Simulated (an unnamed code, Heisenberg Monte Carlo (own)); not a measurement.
## FePt (Tetraferroplatinum): the spin model worked by hand

The couplings of FePt (Tetraferroplatinum) come from one DFT run. What ordering temperature do they give in mean field, and can the program's values be reproduced by hand?

Calculated with the unnamed code; PBEsol; plane-wave spin-polarised DFT, collinear, default PAW files, exchange couplings from one run's states.

In doubt: warnings of the run leave room for a lower electronic state (unnamed code), so energies may not be the lowest and differences between runs may mislead; couplings from runs with rigid moments are approximate, which bears on exchange couplings and what follows from them.

### 1. Set-up

Symmetry: P4/mmm, No. 123, tetragonal system. The conventional cell has a = 2.724 Å, b = 2.724 Å, c = 3.720 Å, α = 90.00°, β = 90.00°, γ = 90.00°. Nearest to Fe lie 8 Pt at 2.68 Å and 4 Fe at 2.72 Å. Pt has 8 Fe at 2.68 Å and 4 Pt at 2.72 Å nearest. Farther neighbours are not listed.

### 2. Given

File input.yaml:

```yaml
crystal:
  lattice:
    - [2.7235, 0.0, 0.0]
    - [0.0, 2.7235, 0.0]
    - [0.0, 0.0, 7.44]
  atoms:
    - { symbol: Fe, position: [0.0, 0.0, 0.0], spin: 2.9 }
    - { symbol: Fe, position: [0.0, 0.0, 0.5], spin: -2.9 }
    - { symbol: Pt, position: [0.5, 0.5, 0.25] }
    - { symbol: Pt, position: [0.5, 0.5, 0.75] }
magnetization:
  spin_polarized: true
kpoints:
  mp_grid: { grid: [12, 12, 5] }
  band_path:
    path:
      - [0.0, 0.0, 0.0]
      - [0.0, 0.5, 0.0]
      - [0.5, 0.5, 0.0]
      - [0.0, 0.0, 0.0]
      - [0.0, 0.0, 0.5]
      - [0.0, 0.5, 0.5]
      - [0.5, 0.5, 0.5]
    npoints: 11
hamiltonian:
  xc: pbesol
scf:
  occupations: { method: fermi_dirac, width: 0.15 }
  lower_state_search: "off"
output:
  write_bands: true
  eigenstates:
    nscf_kmesh: { grid: [12, 12, 5] }
    top_band: c51
    exchange_couplings: { magnetic: [{ species: Fe }] }
checkpoint:
  read: ground.run
```

On the command line:

```bash
$ dft run input.yaml --threads 2 --pin off --max-ram 5120MiB --backend cpu --events-out ev --progress --plain --runs-dir out
```

Numbers of over 12 decimals in the logs are rounded to 6 here.

The log of the run:

```text
[...]
k-point 0 ↑: bands = [... 30 lower, 19.0951, 19.0951, 19.3669, 19.6558, 19.7401, 20.7073, 21.6380, 21.6380, ... 8 higher]
  k-point 1 ↑: bands = [... 30 lower, 19.2111, 19.2111, 19.3548, 19.6101, 19.7850, 20.6824, 21.5800, 21.5800, ... 8 higher]
  k-point 2 ↑: bands = [... 30 lower, 19.3348, 19.3769, 19.3769, 19.5658, 19.8282, 20.4175, 21.0715, 21.4805, ... 8 higher]
  k-point 83 ↓: bands = [... 30 lower, 19.9662, 20.7367, 21.0974, 21.0990, 21.5742, 22.2122, 24.0554, 24.0554, ... 8 higher]
[key lines of the parts left out:]
SCF converged after 2 iterations
Magnetization: -0.0000 μB (34.0000 up, 34.0000 down)
Free energy (F): -33666.240234 eV
Fermi energy:    20.466250 eV
```

Elapsed: 9.9 min, on 2 threads of Arm Neoverse V2, shared host; peak memory 1.6 GiB.

This run about the antiferromagnetic state, at constrained moments, gave the couplings below. The convention is E = −Σ J_ij e_i·e_j over ordered pairs of unit vectors, so every pair counts twice and J > 0 favours parallel moments. The Fe atoms that carry the moments see the same couplings, so one of them stands for all; s is +1 for neighbours whose moment is parallel in this state and −1 for opposed ones.

| distance (Å) | neighbours z | s | J (meV) |
| --- | --- | --- | --- |
| 2.72 | 4 | +1 | 16.8 |
| 3.72 | 2 | -1 | 11.7 |
| 3.85 | 4 | +1 | 2.95 |
| 4.61 | 8 | -1 | 3.71 |
| 5.35 | 8 | -1 | -7.31 |
| 5.45 | 4 | +1 | -4.97 |
| 6.09 | 8 | +1 | 1.13 |
| 6.60 | 8 | -1 | 0.823 |
| 7.14 | 16 | -1 | -0.204 |
| 7.44 | 2 | +1 | 0.829 |
| 7.70 | 4 | +1 | 0.0635 |
| 7.92 | 8 | +1 | 0.511 |
| 8.17 | 4 | +1 | 1.96 |
| 8.38 | 8 | +1 | -0.373 |

Shells beyond 8.38 Å are left out: from this cut on the running sum stays, over the next shells, within 2.5 % of the sum out to 11.2 Å, so closeness to the program's value is partly built in; the exercise shows the formula.

### 3. Mean-field temperature

Replace the neighbours of one spin by their thermal mean, ⟨e_j⟩ = s_j m ẑ. Since each pair enters the energy twice, the spin feels E = −h e_z with h = 2 J₀ m and J₀ = Σ z s J. A classical unit vector in this field has m = L(h/k_BT), and the Langevin function starts as L(x) ≈ x/3. A solution with m ≠ 0 first appears where 2 J₀/(3 k_BT) = 1.

| distance (Å) | z × s × J | term (meV) | running J₀ (meV) | 2 J₀/3k_B (K) |
| --- | --- | --- | --- | --- |
| 2.72 | 4 × (+1) × (16.8) | 67.2 | 67.2 | 520 |
| 3.72 | 2 × (-1) × (11.7) | -23.4 | 43.8 | 339 |
| 3.85 | 4 × (+1) × (2.95) | 11.8 | 55.6 | 430 |
| 4.61 | 8 × (-1) × (3.71) | -29.7 | 25.9 | 201 |
| 5.35 | 8 × (-1) × (-7.31) | 58.5 | 84.4 | 653 |
| 5.45 | 4 × (+1) × (-4.97) | -19.9 | 64.5 | 499 |
| 6.09 | 8 × (+1) × (1.13) | 9.04 | 73.6 | 569 |
| 6.60 | 8 × (-1) × (0.823) | -6.58 | 67.0 | 518 |
| 7.14 | 16 × (-1) × (-0.204) | 3.26 | 70.2 | 543 |
| 7.44 | 2 × (+1) × (0.829) | 1.66 | 71.9 | 556 |
| 7.70 | 4 × (+1) × (0.0635) | 0.254 | 72.2 | 558 |
| 7.92 | 8 × (+1) × (0.511) | 4.09 | 76.2 | 590 |
| 8.17 | 4 × (+1) × (1.96) | 7.84 | 84.1 | 650 |
| 8.38 | 8 × (+1) × (-0.373) | -2.98 | 81.1 | 627 |

With k_B = 0.08617 meV/K: T = 2 × 81.10 / (3 × 0.08617) = 627 K. The program, summing all shells, gives 605 K.

### 4. A check against total energies

The energy of a collinear order is −Σ z s J a spin, with the signs s of that order. Summed by program over every pair out to 11.2 Å, against the free energies of self-consistent runs at a smearing of 0.15 eV (meV a magnetic atom, above «antiferro q=(0,0,1/2) +−»; q in fractions of the reciprocal vectors of the smallest cell):

| typed order | from the couplings | self-consistent | largest moment (μB) |
| --- | --- | --- | --- |
| antiferro q=(0,1/2,0) +− | 18.0 | 11.7 | 2.88 |
| ferro + | 3.01 | 13.4 | 2.94 |
| antiferro q=(1/2,1/2,1/2) +− | 122 | 40.2 | 2.88 |
| antiferro q=(0,1/2,1/2) +− | 192 | 177 | 2.86 |
| antiferro q=(1/2,1/2,0) +− | 233 | 224 | 2.70 |

### 5. Summary of results

| Item | Value |
| --- | --- |
| J₀ from the table | 81.1 meV |
| mean-field temperature by hand | 627 K |
| mean-field temperature of the program | 605 K |

What this shows: The table gives J₀ = 81.1 meV and a mean-field temperature of 627 K, 3.6 % from the program's value. Summed by distance, the neighbours at 2.72 Å support the order most, with 67.2 meV. The negative terms, 5 of 14, work against the order and lower J₀ by 82.5 meV together. The couplings miss the energies of the other orders by up to 204 %; leaving out the last 1 Å of pairs moves the sums by up to 2.35 meV. Monte Carlo (own code) at these settings puts a heat-capacity peak at 333 K, with an order of 0.04 along this pattern at the lowest temperature, so the peak need not be this order's. Fluctuations lower the estimate: 293 K by Tyablikov, against 605 K in mean field.

To bear in mind: Couplings at another state differ pair by pair by 33 % of their summed size (both at constrained moments), so a Heisenberg model is only rough here. In sibling runs with other settings (the kind of rotation; 1 of 1 at rigid moments) this order has 626 K in mean field. This exercise is set only for crystals whose listed pairs give the program's mean-field value within 4 %, so that agreement is no test of the method. Temperatures are for classical spins of fixed length. The cell is a database entry; whether it is the phase that this substance takes at low temperature was not checked, so the results belong to this structure alone. The program's own search for lower states was off in the run that this rests on.

[Logs and program files are shortened in this print: banners, set-up blocks, solver, clock and traceback lines can be left out without a mark of their own.]

[Logs are printed without paths, hosts, clocks, repeated set-up lines and the standing remarks that a program may print on its own settings, such as how far it seeks lower states.]

[Hosts, paths, dates, database ids (printed as entryN), source tags and the programs' standing remarks are cut or masked in the printed files.]

[Where a cell is said to come from a database of computed structures, the database is the Materials Project.]
